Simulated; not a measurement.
## Phonons of TiS2 (P-3m1) against volume

Aim: how do the optical modes of TiS2 (P-3m1) move with volume?

Program: an electronic-structure code. Level of theory: DFT PBE+D3(BJ), scalar-relativistic, plane waves, PAW; PAW set soft_1. Results are calculated unless marked as measured.

**Measured values to reproduce.**

For TiS2, 1T, CdI2-type (bulk crystal), “Crystal growth, characterization and electronic band structure of TiSeS” (2022, arxiv:2210.12799) quotes earlier work: lattice constant a (a, experimental database value) 3.407 Å [Experimental value from Springer Materials database; temperature and sample not stated]; lattice constant c (c, experimental database value) 5.695 Å [Experimental value from Springer Materials database; temperature and sample not stated].

The database entry behind the starting cell is an old determination (1949), so it need not match the best structure at ambient conditions.

**1. Starting point**

It takes space group P-3m1 (No. 164, trigonal). The conventional cell has a = 3.412 Å, b = 3.412 Å, c = 5.695 Å, α = 90.00°, β = 90.00°, γ = 120.00°. Nearest to S lie 3 Ti at 2.43 Å. Nearest to Ti lie 6 S at 2.43 Å. Farther neighbours and most contacts between anions are not listed.

**2. Bringing the structure to rest**

The cell and atoms are relaxed, since residual forces and stress would shift the frequencies.

Input file input.yaml:

```yaml
crystal:
  lattice:
    - [3.412, 0.0, 0.0]
    - [-1.706, 2.9548786777, 0.0]
    - [0.0, 0.0, 5.695]
  atoms:
    - { symbol: S, position: [0.33333333, 0.66666667, 0.25] }
    - { symbol: S, position: [0.66666667, 0.33333333, 0.75] }
    - { symbol: Ti, position: [0.0, 0.0, 0.0] }
kpoints:
  mp_grid: { grid: [15, 15, 8] }
hamiltonian:
  xc: pbe
  dispersion: d3bj
  pseudopotentials: { kind: paw, paw: { folder: soft_1 } }
scf:
  occupations: { method: gaussian, width: 0.1 }
output:
  forces: true
  stress: true
  eigenvalues: true
  write_density: true
  write_potential: true
  elf: true
  volumetric_format: npy
relax:
  adjacent_minimum: "off"
  f_tol: 0.005
  max_steps: 80
  cell: { stress_tol: 0.05 }
```

Launch:

```
dft run input.yaml --threads 4 --pin off --max-ram 10240MiB --backend cpu --events-out ev --progress --plain --runs-dir out
```

Numbers of over 12 decimals in the logs are rounded to 6 here.

What it wrote:

```text
Engine: dft, x86_64-unknown-linux-gnu
Pseudopotentials: kind: paw
Pseudopotential: S, paw, valence charge 6, recommended cutoff 420 eV (normal), soft_1/S.paw
Pseudopotential: Ti, paw, valence charge 12, recommended cutoff 420 eV (normal), soft_1/Ti.paw
Functional definition: PBE
  parameter kappa = 0.804
  parameter beta = 0.066725
  exchange = pbe_x(kappa = kappa, mu = beta*pi^2/3)
  correlation = pbe_c(beta = beta)
Crystal: 3 atoms, lattice volume = 57.417 Å³
Basis set: ecut = 420 eV, 1123 PW (Γ), exchange–correlation on 48×48×80 points (8 copies of the dense FFT grid, shifted against one another)
Bands: 16, of which v1, the nominal top of the filled ones, is band 12 counted from 1 (11 counted from 0)
Symmetry: 12 space group operations
Space group: P-3m1 (ITA 164), of the structure as read, at distance tolerance 3.9e-5 Å
k-points: 192 of 1800
Non-local potential: S, projectors of the file, l = 0: 2, l = 1: 2, l = 2: 1
Non-local potential: Ti, projectors of the file, l = 0: 3, l = 1: 2, l = 2: 3, l = 3: 1
PAW form: soft (Blöchl's): semilocal exchange-correlation on the pseudo side does not see the compensation charge
PAW one-centre angular grid: S, 110 points (default); XC on 64 Gauss nodes
PAW one-centre angular grid: Ti, 590 points (default); XC on 64 Gauss nodes
Initial density: superposition of atomic densities (chi_scale 0.1, normalization cell, long waves kept (reshape's long-wave potential 0.06 eV rms))
Initial wavefunctions: pseudopotential atomic-orbital guess
Functional: x = pbe(κ = 0.804, μ = 0.219515), c = pbe(β = 0.066725)
SCF iter   1: F=—  HF=-4310.342145 eV  |F-HF|=—  |Δ(HF+E_count)|=         —  Δρ=8.29e-2  dr2=1.23e1  ethr=3.10e-3  ⟨swp⟩=6.0  Hψ=17564  notcnv=0
preconditioner: auto → Kerker (q_TF=auto, 2.359 Å⁻¹)  [metal: Δε(μ)=0.024 eV  Ē_g=6.387 eV  σ=0.100 eV  W_gap=0.13  n_scr=10 (ndim 8)  ℏωp=19.6 eV  f_vac=0.000  D(μ)=1.56/eV (n_scr^D=10)]
SCF iter   2: F=—  HF=-4309.388539 eV  |F-HF|=—  |Δ(HF+E_count)|=   9.54e-1  Δρ=4.27e-2  dr2=4.05e0  ethr=3.10e-3  ⟨swp⟩=2.7  Hψ=5515  notcnv=0
SCF iter   3: F=—  HF=-4308.837952 eV  |F-HF|=—  |Δ(HF+E_count)|=   5.51e-1  Δρ=9.31e-3  dr2=1.75e-1  ethr=3.10e-3  ⟨swp⟩=3.0  Hψ=5308  notcnv=0  defer=1
SCF iter   4: F=—  HF=-4308.815867 eV  |F-HF|=—  |Δ(HF+E_count)|=   2.21e-2  Δρ=3.64e-3  dr2=1.53e-2  ethr=7.30e-4  ⟨swp⟩=2.1  Hψ=5040  notcnv=0
SCF iter   5: F=—  HF=-4308.817965 eV  |F-HF|=—  |Δ(HF+E_count)|=   2.10e-3  Δρ=1.54e-3  dr2=2.05e-3  ethr=6.37e-5  ⟨swp⟩=2.0  Hψ=4991  notcnv=0
SCF iter   6: F=—  HF=-4308.818780 eV  |F-HF|=—  |Δ(HF+E_count)|=   8.15e-4  Δρ=4.53e-4  dr2=1.66e-4  ethr=8.54e-6  ⟨swp⟩=2.0  Hψ=4262  notcnv=0
SCF iter   7: F=—  HF=-4308.818847 eV  |F-HF|=—  |Δ(HF+E_count)|=   6.65e-5  Δρ=9.55e-5  dr2=7.84e-6  ethr=6.93e-7  ⟨swp⟩=2.5  Hψ=4922  notcnv=0
SCF iter   8: F=—  HF=-4308.818872 eV  |F-HF|=—  |Δ(HF+E_count)|=   2.49e-5  Δρ=2.24e-5  dr2=3.68e-7  ethr=3.27e-8  ⟨swp⟩=2.2  Hψ=4574  notcnv=0
SCF iter   9: F=-4308.818872 eV  HF=-4308.818872 eV  |F-HF|=2.50e-8  |Δ(HF+E_count)|=   4.64e-7  Δρ=8.31e-6  dr2=5.93e-8  ethr=4.17e-10  ⟨swp⟩=12.1  Hψ=24242  notcnv=0
SCF 1 converged in 9 iterations: F = -4308.818872 eV  dr2 = 5.93e-8
  greatest PAW one-centre occupation: 0.999 electrons in one spin orbital (limit 2), on the Ti atom at site 2 (counted from 0), in its partial waves of l = 0
relax step   1: F+E_penalty+E_count = -4308.81887233 eV  Δ(F+E_penalty+E_count) = +0.000e0 eV  max|allowed force component| = 1.301e-1 eV/Å  Δτ_max = 0.0000 Å  P = -2.914 GPa  Ω = 57.417 Å³  (9 SCF iters, dr2 threshold 1.00e-7 eV, accepted)
Crystal: 3 atoms, lattice volume = 53.110 Å³
Basis set: ecut = 420 eV, 1051 PW (Γ), exchange–correlation on 48×48×80 points (8 copies of the dense FFT grid, shifted against one another)
Initial density: handed on by an earlier stage of this run
Initial wavefunctions: those handed on with the density
iter 1 solved again at ethr=1.13e-3 eV; its pass at ethr=3.10e-3 eV (dr2=2.70e-1 eV) is discarded
SCF iter   1: F=—  HF=-4308.874175 eV  |F-HF|=—  |Δ(HF+E_count)|=         —  Δρ=1.28e-2  dr2=2.72e-1  ethr=1.13e-3  ⟨swp⟩=1.0  Hψ=21607  notcnv=0
preconditioner: auto → Kerker (q_TF=auto, 2.390 Å⁻¹)  [metal: Δε(μ)=0.031 eV  Ē_g=7.090 eV  σ=0.100 eV  W_gap=0.18  n_scr=10 (ndim 8)  ℏωp=20.4 eV  f_vac=0.000  D(μ)=0.58/eV (n_scr^D=2)]
SCF iter   2: F=—  HF=-4308.849787 eV  |F-HF|=—  |Δ(HF+E_count)|=   2.44e-2  Δρ=6.60e-3  dr2=9.06e-2  ethr=1.13e-3  ⟨swp⟩=2.0  Hψ=3810  notcnv=0
SCF iter   3: F=—  HF=-4308.836782 eV  |F-HF|=—  |Δ(HF+E_count)|=   1.30e-2  Δρ=1.25e-3  dr2=2.15e-3  ethr=3.78e-4  ⟨swp⟩=2.3  Hψ=3874  notcnv=0
SCF iter   4: F=—  HF=-4308.836878 eV  |F-HF|=—  |Δ(HF+E_count)|=   9.61e-5  Δρ=4.43e-4  dr2=1.81e-4  ethr=8.97e-6  ⟨swp⟩=2.4  Hψ=4406  notcnv=0
SCF iter   5: F=—  HF=-4308.836911 eV  |F-HF|=—  |Δ(HF+E_count)|=   3.26e-5  Δρ=1.10e-4  dr2=1.31e-5  ethr=7.52e-7  ⟨swp⟩=2.1  Hψ=4432  notcnv=0
SCF iter   6: F=—  HF=-4308.836920 eV  |F-HF|=—  |Δ(HF+E_count)|=   8.87e-6  Δρ=2.90e-5  dr2=7.50e-7  ethr=5.47e-8  ⟨swp⟩=2.0  Hψ=4483  notcnv=0
SCF iter   7: F=-4308.836921 eV  HF=-4308.836921 eV  |F-HF|=7.69e-8  |Δ(HF+E_count)|=   7.49e-7  Δρ=9.53e-6  dr2=6.58e-8  ethr=1.25e-9  ⟨swp⟩=12.5  Hψ=24809  notcnv=0
SCF 2 converged in 7 iterations: F = -4308.836921 eV  dr2 = 6.58e-8
relax step   2: F+E_penalty+E_count = -4308.83692074 eV  Δ(F+E_penalty+E_count) = -1.805e-2 eV  max|allowed force component| = 2.388e-1 eV/Å  Δτ_max = 0.0778 Å  P = -0.129 GPa  Ω = 53.110 Å³  energy of the carried Pulay correction = +7.929e-4 eV  (7 SCF iters, dr2 threshold 3.00e-7 eV, accepted)
Crystal: 3 atoms, lattice volume = 54.263 Å³
Basis set: ecut = 420 eV, 1099 PW (Γ), exchange–correlation on 48×48×80 points (8 copies of the dense FFT grid, shifted against one another)
iter 1 solved again at ethr=9.13e-5 eV; its pass at ethr=3.10e-3 eV (dr2=2.19e-2 eV) is discarded
SCF iter   1: F=—  HF=-4308.847245 eV  |F-HF|=—  |Δ(HF+E_count)|=         —  Δρ=3.68e-3  dr2=2.12e-2  ethr=9.13e-5  ⟨swp⟩=1.1  Hψ=22036  notcnv=0
preconditioner: auto → Kerker (q_TF=auto, 2.381 Å⁻¹)  [metal: Δε(μ)=0.043 eV  Ē_g=7.208 eV  σ=0.100 eV  W_gap=0.23  n_scr=10 (ndim 8)  ℏωp=20.2 eV  f_vac=0.004  D(μ)=0.40/eV (n_scr^D=2)]
SCF iter   2: F=—  HF=-4308.845192 eV  |F-HF|=—  |Δ(HF+E_count)|=   2.05e-3  Δρ=1.89e-3  dr2=6.88e-3  ethr=8.84e-5  ⟨swp⟩=1.0  Hψ=3072  notcnv=0
SCF iter   3: F=—  HF=-4308.844154 eV  |F-HF|=—  |Δ(HF+E_count)|=   1.04e-3  Δρ=4.03e-4  dr2=2.19e-4  ethr=2.87e-5  ⟨swp⟩=2.3  Hψ=3964  notcnv=0
SCF iter   4: F=—  HF=-4308.844143 eV  |F-HF|=—  |Δ(HF+E_count)|=   1.13e-5  Δρ=1.28e-4  dr2=2.07e-5  ethr=9.11e-7  ⟨swp⟩=2.3  Hψ=4342  notcnv=0
SCF iter   5: F=—  HF=-4308.844151 eV  |F-HF|=—  |Δ(HF+E_count)|=   7.85e-6  Δρ=3.26e-5  dr2=9.28e-7  ethr=8.63e-8  ⟨swp⟩=2.0  Hψ=4416  notcnv=0
SCF iter   6: F=-4308.844152 eV  HF=-4308.844152 eV  |F-HF|=7.95e-8  |Δ(HF+E_count)|=   8.03e-7  Δρ=1.02e-5  dr2=8.26e-8  ethr=1.25e-9  ⟨swp⟩=12.8  Hψ=25499  notcnv=0
SCF 3 converged in 6 iterations: F = -4308.844152 eV  dr2 = 8.26e-8
relax step   3: F+E_penalty+E_count = -4308.84415162 eV  Δ(F+E_penalty+E_count) = -7.231e-3 eV  max|allowed force component| = 4.337e-2 eV/Å  Δτ_max = 0.0392 Å  P = +0.158 GPa  Ω = 54.263 Å³  energy of the carried Pulay correction = +5.746e-4 eV  (6 SCF iters, dr2 threshold 3.00e-7 eV, accepted)
[...]
relax step   4: F+E_penalty+E_count = -4308.84478563 eV  Δ(F+E_penalty+E_count) = -6.340e-4 eV  max|allowed force component| = 2.705e-3 eV/Å  Δτ_max = 0.0097 Å  P = -0.033 GPa  Ω = 54.036 Å³  energy of the carried Pulay correction = +6.173e-4 eV  (6 SCF iters, dr2 threshold 1.70e-7 eV, accepted)
[...]
relax step   5: F+E_penalty+E_count = -4308.84480393 eV  Δ(F+E_penalty+E_count) = -1.830e-5 eV  max|allowed force component| = 2.841e-4 eV/Å  Δτ_max = 0.0010 Å  P = +0.001 GPa  Ω = 53.986 Å³  energy of the carried Pulay correction = +6.267e-4 eV  (6 SCF iters, dr2 threshold 1.29e-8 eV, accepted)
Initial wavefunctions: pseudopotential atomic-orbital guess (no wavefunctions were taken with the density)
iter 1 solved again at ethr=9.17e-7 eV; its pass at ethr=3.10e-3 eV (dr2=2.20e-4 eV) is discarded
SCF iter   1: F=—  HF=-4308.844124 eV  |F-HF|=—  |Δ(HF+E_count)|=         —  Δρ=6.42e-5  dr2=2.89e-7  ethr=9.17e-7  ⟨swp⟩=3.8  Hψ=26339  notcnv=0
eigensolver tolerance schedule: the retry pair's looser diagonalisation over-reported the residual by 760.81 of it (diagonalisation noise at 0.29 of the residual, at the tolerance the schedule requests for it); recorded, not acted on — ethr = c·dr2/N_el stays at c = 1.0e-1
preconditioner: auto → Kerker (q_TF=auto, 2.383 Å⁻¹)  [metal: Δε(μ)=0.040 eV  Ē_g=7.173 eV  σ=0.100 eV  W_gap=0.22  n_scr=10 (ndim 8)  ℏωp=20.2 eV  f_vac=0.003  D(μ)=0.41/eV (n_scr^D=2)]
SCF iter   2: F=—  HF=-4308.844095 eV  |F-HF|=—  |Δ(HF+E_count)|=   2.99e-5  Δρ=3.51e-5  dr2=1.10e-7  ethr=1.20e-9  ⟨swp⟩=2.8  Hψ=5753  notcnv=0
SCF iter   3: F=—  HF=-4308.844095 eV  |F-HF|=—  |Δ(HF+E_count)|=   3.54e-7  Δρ=3.38e-6  dr2=1.79e-9  ethr=4.60e-10  ⟨swp⟩=2.0  Hψ=4958  notcnv=0
SCF iter   4: F=—  HF=-4308.844095 eV  |F-HF|=—  |Δ(HF+E_count)|=   2.85e-9  Δρ=9.66e-7  dr2=5.61e-10  ethr=7.47e-12  ⟨swp⟩=2.2  Hψ=5237  notcnv=0
SCF iter   5: F=—  HF=-4308.844095 eV  |F-HF|=—  |Δ(HF+E_count)|=  7.09e-11  Δρ=2.77e-7  dr2=5.24e-11  ethr=2.34e-12  ⟨swp⟩=2.0  Hψ=4328  notcnv=0
SCF iter   6: F=-4308.844095 eV  HF=-4308.844095 eV  |F-HF|=1.82e-12  |Δ(HF+E_count)|=    0.00e0  Δρ=4.70e-8  dr2=2.01e-12  ethr=1.00e-12  ⟨swp⟩=6.5  Hψ=13666  notcnv=0
SCF 6 converged in 6 iterations: F = -4308.844095 eV  dr2 = 2.01e-12
relax step   6: F+E_penalty+E_count = -4308.84409490 eV  Δ(F+E_penalty+E_count) = +7.090e-4 eV  max|allowed force component| = 3.152e-5 eV/Å  Δτ_max = 0.0000 Å  P = +0.009 GPa  Ω = 53.986 Å³  stress off target by 9.75e-3 GPa  SCF on the basis re-selected at this cell (its energy is not comparable with the rows above)  (6 SCF iters)
basis re-selected at this cell: Δ(F+E_penalty+E_count) = +7.090e-4 eV, ΔP = +0.008 GPa vs the last step (what re-selecting the basis moved, of the pressure what is left beyond the Pulay correction that the steps carried, after the strain that the cell walked since its last selection, with what the two solves' SCF thresholds leave and, on support functions, any second-order correction that the steps lacked; it is no m [...]
SCF converged after 6 iterations
Free energy (F): -4308.844095 eV
Harris-Foulkes:  -4308.844095 eV  (|F-HF|=1.82e-12)
Internal energy: -4308.842033 eV  (E = F + TS)
E sigma→0 (E₀):  -4308.843064 eV
Entropy (-TS):   -0.002062 eV (-0.687 meV/atom)
Fermi energy:    8.640819 eV
--- Per-component energies (eV) ---
  E_band       = -195.435658
  E_kinetic    = 491.793470
  E_local      = -1542.584801  (includes V_loc(G=0)·N_el)
  E_nonlocal   = 128.243649
  E_hartree    = 615.126329
  E_xc         = -294.962321
  E_vxc        = -312.217706  (∫ρ·V_xc dr)
  E_paw        = -2257.972117  (= ΣΔE_a)
  E_vpaw       = -190.922853  (= ΣTr[D̂ρ^β])
  E_aug_tail   = -0.000072  (compensation charges beyond the density's cutoff)
  E_ewald      = -1447.256359
  E_disp       = -1.229810  (pairwise vdW)
  E_smearing   = -0.002062  (= −TS)
  E_closure    = 0.000000  (closes the sum)
  Σ components = -4308.844095   (vs F -4308.844095, Δ=0.00e0)
--- Forces (eV/Å), atoms counted from 1 ---
  atom   1  S      0.00000000    -0.00000000    -0.00003152
  atom   2  S     -0.00000000     0.00000000     0.00003152
  atom   3  Ti     0.00000000     0.00000000     0.00000000
  max |Σ_I F_I| component: 4.63e-18 eV/Å
--- Stress (GPa, compression-positive) ---
        0.009749       0.000000      -0.000000
        0.000000       0.009749       0.000000
       -0.000000       0.000000       0.008843
  P = ⅓ Tr σ = 0.0094 GPa (0.094 kbar)
--- Band table (eV; the first three rows and the last of 192) ---
  k-point 0: bands = [... 8 lower, 5.8578, 8.8078, 8.8078, 8.8163, 9.1882, 9.1882, 9.5278, 12.1178]
  k-point 1: bands = [... 8 lower, 5.8671, 8.3256, 8.7671, 8.7671, 9.1852, 9.1852, 9.7940, 12.1809]
  k-point 2: bands = [... 8 lower, 5.8901, 7.4573, 8.6733, 8.6733, 9.1762, 9.1762, 10.0646, 12.3329]
  k-point 191: bands = [... 8 lower, 4.7811, 5.3589, 6.4137, 6.4137, 9.9488, 10.1466, 10.1466, 12.5241]
--- Relaxed structure (5 steps of the walk, 5 accepted, 1 SCFs on fresh bases) ---
  F+E_penalty+E_count = -4308.84409490 eV   max|allowed force component| = 3.152e-5 eV/Å   (the final SCF, on the basis selected at the relaxed cell)
  cell:  # Å, volume = 53.9860 Å³
    - [3.360386, 0, -1.7342862951976704e-17]
    - [-1.680193, 2.910180, 8.67143147598836e-18]
    - [-2.894712910659915e-17, 0, 5.520416]
  atoms:
    - { symbol: S, position: [0.333333, 0.666667, 0.258667] }
    - { symbol: S, position: [0.666667, 0.333333, 0.741333] }
    - { symbol: Ti, position: [0, 0, 0.0] }
```

Elapsed: 16 s, on 4 threads of Intel Xeon at 2.70GHz, shared host; peak memory 0.53 GiB; 57 s of CPU time.

Step by step:

```
step  energy less that of the first step (eV)  largest force component (eV/Å)  pressure (GPa)  volume (Å³)
   1                                   0.0000                          0.1301           -2.91        57.42
   2                                  -0.0180                          0.2388           -0.13        53.11
   3                                  -0.0253                          0.0434            0.16        54.26
   4                                  -0.0259                          0.0027           -0.03        54.04
   5                                  -0.0259                          0.0003            0.00        53.99
  6*                                  -0.0252                          0.0000            0.01        53.99
```

Relaxation steps marked * repeat the geometry before them on a plane-wave basis chosen anew for their cell, so energy and pressure can jump there.

The run keeps the 12 symmetry operations that it works with, so distortions that break them were not tested.

```
conventional cell, symmetrised  before  after  change
                         a (Å)   3.412  3.360  -1.5 %
                         b (Å)   3.412  3.360  -1.5 %
                         c (Å)   5.695  5.520  -3.1 %
              volume (Å³/atom)   19.14  18.00  -6.0 %
```

The atoms that moved most (Å, as changes of fractional coordinates times the final cell):

```
atom     dx     dy      dz  length
  S1  0.000  0.000   0.048   0.048
  S2  0.000  0.000  -0.048   0.048
```

The relaxed structure:

```xyz
3
Lattice="3.3604 0.0000 0.0000 -1.6802 2.9102 0.0000 0.0000 0.0000 5.5204" Properties=species:S:1:pos:R:3 pbc="T T T"
S     0.0000    1.9401    1.4280
S     1.6802    0.9701    4.0925
Ti    0.0000    0.0000    0.0000
```

This step gave:

```yaml
pressure: 0.009447 GPa
volume_per_atom: 18.00 Å³
gap_on_the_k_mesh: 0 eV
```

Electrostatic potential energy in the ac plane at fractional y = 0.333, with atoms of S within 0.2 Å of it. With pseudopotentials it is smooth inside the atoms' cores, unlike the true potential.

Ten even steps from '0' (-33 eV) to '9' (13 eV), each cell a mean:
```
77666788888888888
87777888887777888
88888888753234678
88888887510000268
89999986200110037
89999986200220037
99999987300000047
99999998631001478
99999999876556789
99999999998888999
99999999999999999
99999999999999999
99999999999999999
99999999999999999
98888899999999999
88777889999999999
88777889999999999
88778889999999999
88878889999999998
87777888999999998
77666788999999988
76666788899999988
```
Columns run along a (3.4 Å; values clipped at the 3rd and 97th percentile), rows up along c (5.5 Å). Atoms in or near the plane, at fractional coordinates: S at (0.67, 0.74).

Valence density in the ac plane at fractional y = 0.333, with atoms of S within 0.2 Å of it. It is the smooth field of the valence electrons, not physical close to the nuclei.

Ten even steps from '_' (0.0 e/Å³) to '@' (1.1 e/Å³), each cell a mean:
```
..::::::::......::::::::::::::::..
::..........::::--==++++++====--::
::..........::==++##%%%%%%%%**++--
::........::--++%%@@@@%%%%@@@@##==
--....__..::--**@@@@**--==##@@%%++
::..____....--**@@@@++::::##@@%%++
::..______..::++%%@@%%****%%@@##==
..__________..--++%%@@@@@@@@##++::
____________....--==**##**++==::..
________________..::------::::..__
____________________........______
__________________________________
____......________________________
....::::::....____________________
::::------::....________________..
::--======--::..______________....
--==++++==--::....____________..::
::--==++==--::....____________....
::--====----::..______________....
::::------::....________________..
..::------::....________________..
..::----::::......................
```
Columns run along a (3.4 Å), rows up along c (5.5 Å). Atoms in or near the plane, at fractional coordinates: S at (0.67, 0.74).

ELF in the ac plane at fractional y = 0.333, with atoms of S within 0.2 Å of it. It is the smooth field of the valence electrons, not physical close to the nuclei.

Ten even steps from '_' (0.01) to '@' (0.91), each cell a mean:
```
..__..______..::==****####**++==::
::..______..::++##%%%%%%%%%%##**==
==::____..::++##%%%%%%##%%%%%%%%##
##==....::++##@@@@%%++--==**%%@@%%
%%++::..--**%%@@%%**..____::##@@@@
%%++::..--**%%@@%%++______::##@@@@
##==....::++%%@@@@##==::::++%%@@@@
**--____..==##@@@@@@@@%%%%@@@@@@%%
==..______::++##@@@@@@@@@@@@@@%%##
..__________::==**%%@@@@@@@@%%**--
______________..::==******++==::..
..::------::..______........______
--++******==--..________________..
**##%%%%%%##++--..____________..==
##%%@@@@%%%%**==::..________..--++
%%%%@@@@@@%%##++--..________..==**
%%%%@@@@@@%%##++--..________::==**
##%%%%%%%%####++--..________::==**
++++****++++++==::..______....::==
::--------::::::................::
......::..........................
__........____..::----====--::....
```
Columns run along a (3.4 Å), rows up along c (5.5 Å). Atoms in or near the plane, at fractional coordinates: S at (0.67, 0.74).

In this step the volume went from 19.14 to 18.00 Å³/atom.

[end of part 1 of 3]

[Logs are printed without paths, hosts, clocks, repeated set-up lines and the standing remarks that a program may print on its own settings, such as how far it seeks lower states.]

[Hosts, paths, dates, database ids (printed as entryN), source tags and the programs' standing remarks are cut or masked in the printed files.]
